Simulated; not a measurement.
# hypothetical Cr3Pd: parallel and opposed starts, part 2 of 2

Does hypothetical Cr3Pd prefer parallel or opposed moments?

Plane-wave spin-polarised DFT; first run at PBE; each input names its own settings.

So far. Step 3 (Relaxation): Little changed from the start: no atom moved by 0.005 Å and no cell edge by 0.1 %. The relaxed cell has a = 3.693 Å (conventional setting).

## Step 4: Start 1: ferro +++

Level of this step: PBE; plane-wave spin-polarised DFT, collinear, default PAW files, self-consistent single point.

A self-consistent run from these starting moments shows which magnetic state they lead to.

All moments start parallel, the simplest order.

The input, input.yaml:

```yaml
crystal:
  lattice:
    - [3.69289158, 0.0, 0.0]
    - [0.0, 3.69289158, 0.0]
    - [0.0, 0.0, 3.69289158]
  atoms:
    - { symbol: Cr, position: [0.5, 0.0, 0.5], spin: 2.5 }
    - { symbol: Cr, position: [0.0, 0.5, 0.5], spin: 2.5 }
    - { symbol: Cr, position: [0.5, 0.5, 0.0], spin: 2.5 }
    - { symbol: Pd, position: [0.0, 0.0, 0.0] }
magnetization:
  spin_polarized: true
kpoints:
  mp_grid: { grid: [12, 12, 12] }
hamiltonian:
  xc: pbe
scf:
  occupations: { method: fermi_dirac, width: 0.05 }
  lower_state_search: "off"
checkpoint:
  write: ground.run
  compress: false
  write_wavefunctions: false
  write_every: 100000
output:
  write_density: true
  write_potential: true
  elf: true
  volumetric_format: npy
```

Run with:

```bash
$ dft run input.yaml --threads 2 --pin off --max-ram 5120MiB --backend cpu --events-out ev --progress --plain --runs-dir out
```

Numbers of over 12 decimals in the logs are rounded to 6 here.

The log of the run:

```text
[...]
Crystal: 4 atoms, lattice volume = 50.362 Å³
Basis set: ecut = 420 eV, 1021 PW (Γ)
Bands: 41, of which v1, the nominal top of the filled ones, is band 30 counted from 1 (29 counted from 0)
Symmetry: 48 space group operations
[...]
k-points: 84 of 1728
[...]
Starting moments: Σ|m| = 7.5 μB on 3 of 4 sites
[...]
SCF iter   1: F=—  HF=-17115.661876 eV  |F-HF|=—  |Δ(HF+E_count)|=         —  Δρ=2.17e-1 (↑2.17e-1 ↓2.11e-1)  dr2=1.29e2  dr2_m=3.89e0  M=3.912 μB ∫|m|=4.923 μB  β_m=0.30  ethr=3.10e-3  ⟨swp⟩=4.9  Hψ=20929  notcnv=0
[...]
SCF iter  19: F=-17105.060199 eV  HF=-17105.060199 eV  |F-HF|=4.37e-11  |Δ(HF+E_count)|=  6.55e-10  Δρ=3.64e-7 (↑3.64e-7 ↓3.14e-7)  dr2=3.93e-11  dr2_m=3.86e-11  M=0.000 μB ∫|m|=0.000 μB  ethr=2.66e-12  ⟨swp⟩=1.0  Hψ=18903  notcnv=0
[...]
SCF 1 converged in 19 iterations: F = -17105.060199 eV  dr2 = 3.93e-11
[...]
SCF converged after 19 iterations
Magnetization: 0.0000 μB (30.0000 up, 30.0000 down)
Absolute magnetization: 0.0000 μB (∫|ρ↑−ρ↓|, with the PAW one-centre terms)
[...]
Per-site moments (μB) at R_I (Å): [(9.216705745499477e-7, 1.077148), (9.216705748114002e-7, 1.077148), (9.216705746008684e-7, 1.077148), (-1.1102998932459105e-6, 1.077148)]
Free energy (F): -17105.060199 eV
[...]
Internal energy: -17105.017735 eV  (E = F + TS)
E sigma→0 (E₀):  -17105.038967 eV
Entropy (-TS):   -0.042464 eV (-10.616 meV/atom)
Fermi energy:    19.276408 eV
[...]
--- Band table (eV; the first three rows and the last of 168) ---
  k-point 0 ↑: bands = [... 26 lower, 19.4036, 19.4036, 20.9905, 20.9905, 20.9905, 21.1199, 21.1199, 21.4522, ... 7 higher]
  k-point 1 ↑: bands = [... 26 lower, 19.3278, 19.4202, 20.6684, 20.6684, 20.9875, 21.0460, 21.0971, 21.4000, ... 7 higher]
  k-point 2 ↑: bands = [... 26 lower, 19.0922, 19.4690, 20.0098, 20.0098, 20.8198, 20.9794, 21.0175, 21.2136, ... 7 higher]
  k-point 83 ↓: bands = [... 26 lower, 18.6443, 18.6443, 19.7648, 19.7648, 19.7648, 19.8591, 20.8870, 20.8870, ... 7 higher]
```

The job ended after 25 s (2 threads of Arm Neoverse V1, shared host; peak memory 0.46 GiB).

The column dr2 measures how far the density is from self-consistency, as an energy; F and HF (Harris–Foulkes) agree once it is small.

The site moment vanishes on all atoms.

The run ends non-magnetic by the rule used here (no moment over 0.15 μB; the largest is 0.000).

Valence density in the ac plane at fractional y = 0.000, with atoms of Cr and Pd within 0.2 Å of it. It is the smooth field of the valence electrons, not physical close to the nuclei.

Ten even steps from '0' (0 e/Å³) to '9' (21 e/Å³), each cell a mean:
```
64200000000135
32100000000013
10000000000001
00000000000000
00000012100000
00000256410000
00000379620000
00000267510000
00000023200000
00000000000000
00000000000000
32100000000012
54200000000024
65300000000136
```
Columns run along a (3.7 Å), rows up along c (3.7 Å). Atoms in or near the plane, at fractional coordinates: Cr at (0.50, 0.50), Pd at (0.00, 0.00).

ELF in the ac plane at fractional y = 0.000, with atoms of Cr and Pd within 0.2 Å of it. It is the smooth field of the valence electrons, not physical close to the nuclei.

Ten even steps from '_' (0.12) to '@' (0.94), each cell a mean:
```
--====--..::::::::....--==--
======::..::......::..::====
==--::......______....::::--
........______..____........
......____::++**==..__..::..
::::..__..++%%@@%%==____..::
::::..__::##@@@@@@**..__..::
::::..__..**@@@@%%++____..::
..::..____--**##++::__..::::
........____..::..____......
--::::....__________....::--
====--::..............::====
--====::..::::::::....--====
..--==--....::::::....====--
```
Columns run along a (3.7 Å), rows up along c (3.7 Å). Atoms in or near the plane, at fractional coordinates: Cr at (0.50, 0.50), Pd at (0.00, 0.00).

## Step 5: Start 2: antiferro q=(0,1/2,1/2) +−+−+−

Wavevectors q are in fractions of the reciprocal vectors of the first cell as typed.

Opposed moments come next; the k mesh has the same density, so that energies compare.

This order needs a doubled cell of 8 atoms.

input.yaml, the sections that differ from step 4:

```yaml
crystal:
  lattice:
    - [3.69289158, 0.0, 0.0]
    - [0.0, 7.38578316, 0.0]
    - [0.0, 3.69289158, 3.69289158]
  atoms:
    - { symbol: Cr, position: [0.5, 0.75, 0.5], spin: 2.5 }
    - { symbol: Cr, position: [0.5, 0.25, 0.5], spin: -2.5 }
    - { symbol: Cr, position: [0.0, 0.0, 0.5], spin: 2.5 }
    - { symbol: Cr, position: [0.0, 0.5, 0.5], spin: -2.5 }
    - { symbol: Cr, position: [0.5, 0.25, 0.0], spin: 2.5 }
    - { symbol: Cr, position: [0.5, 0.75, 0.0], spin: -2.5 }
    - { symbol: Pd, position: [0.0, 0.0, 0.0] }
    - { symbol: Pd, position: [0.0, 0.5, 0.0] }
kpoints:
  mp_grid: { grid: [12, 6, 12] }
# magnetization, hamiltonian, scf, checkpoint: as in step 4
# output: removed
```

The log of the run:

```text
[...]
Crystal: 8 atoms, lattice volume = 100.723 Å³
Basis set: ecut = 420 eV, 2013 PW (Γ)
Bands: 81, of which v1, the nominal top of the filled ones, is band 60 counted from 1 (59 counted from 0)
Symmetry: 4 space group operations
[...]
k-points: 175 of 864 (time reversal used)
[...]
Starting moments: Σ|m| = 15 μB on 6 of 8 sites
Starting magnetic order: antiferromagnet; a translation exchanges its spin sublattices: spin-degenerate at every k-point
[...]
SCF iter   1: F=—  HF=-34231.948168 eV  |F-HF|=—  |Δ(HF+E_count)|=         —  Δρ=2.05e-1 (↑2.05e-1 ↓2.05e-1)  dr2=2.39e2  dr2_m=6.48e0  M=0.000 μB ∫|m|=9.641 μB  β_m=0.30  ethr=3.10e-3  ⟨swp⟩=3.7  Hψ=39741  notcnv=0  defer=460
[...]
SCF iter  30: F=-34210.120394 eV  HF=-34210.120394 eV  |F-HF|=1.74e-9  |Δ(HF+E_count)|=   2.68e-9  Δρ=7.40e-7 (↑7.40e-7 ↓7.40e-7)  dr2=1.97e-9  dr2_m=7.29e-11  M=0.000 μB ∫|m|=0.000 μB  ethr=9.34e-12  ⟨swp⟩=1.0  Hψ=36171  notcnv=0
[...]
SCF 1 converged in 30 iterations: F = -34210.120394 eV  dr2 = 1.97e-9
[...]
SCF converged after 30 iterations
Magnetization: 0.0000 μB (60.0000 up, 60.0000 down)
Absolute magnetization: 0.0001 μB (∫|ρ↑−ρ↓|, with the PAW one-centre terms)
[...]
Per-site moments (μB) at R_I (Å): [(1.2602986830199693e-5, 1.077148), (-1.2602986830199692e-5, 1.077148), (3.1241966327597084e-5, 1.077148), (-3.1241966327597084e-5, 1.077148), (1.2602986831337902e-5, 1.077148), (-1.2602986831337902e-5, 1.077148), (-1.018739077100027e-7, 1.077148), (1.0187390771000404e-7, 1.077148)]
Free energy (F): -34210.120394 eV
[...]
Internal energy: -34210.035466 eV  (E = F + TS)
E sigma→0 (E₀):  -34210.077930 eV
Entropy (-TS):   -0.084928 eV (-10.616 meV/atom)
Fermi energy:    19.276404 eV
[...]
```

Wall time 4.8 min (2 threads); peak memory 1.6 GiB; 9.5 min of CPU time.

The site moment vanishes on all atoms.

The run ends non-magnetic by the rule used here (no moment over 0.15 μB; the largest is 0.000).

## Step 6: What came out

* lowest state found: non-magnetic
* starts that kept a moment: 0 of 2

None of the 2 starts keeps a moment, so these runs find no magnetism at this level; orders in larger cells may still exist. The runs' energies spread over under 0.001 meV an atom. Over both relaxations the volume changed by -12.2 %. The shortest Cr–Cr distance went from 2.73 to 2.61 Å.

What this leaves open: Only free energies at a smearing of 0.05 eV are compared; with states at the Fermi level the differences shift at zero width. Only the starts of this study were tried, which is no proof of the ground state: further patterns and wavevectors are not in the ranking. The program's own search for lower states was off in the run that this rests on. The compound is invented; its stability against other structures was not tested.

[Logs and program files are shortened in this print: banners, set-up blocks, solver, clock and traceback lines can be left out without a mark of their own.]

[Logs are printed without paths, hosts, clocks, repeated set-up lines and the standing remarks that a program may print on its own settings, such as how far it seeks lower states.]

[Hosts, paths, dates, database ids (printed as entryN), source tags and the programs' standing remarks are cut or masked in the printed files.]

[Where a cell is said to come from a database of computed structures, the database is the Materials Project.]
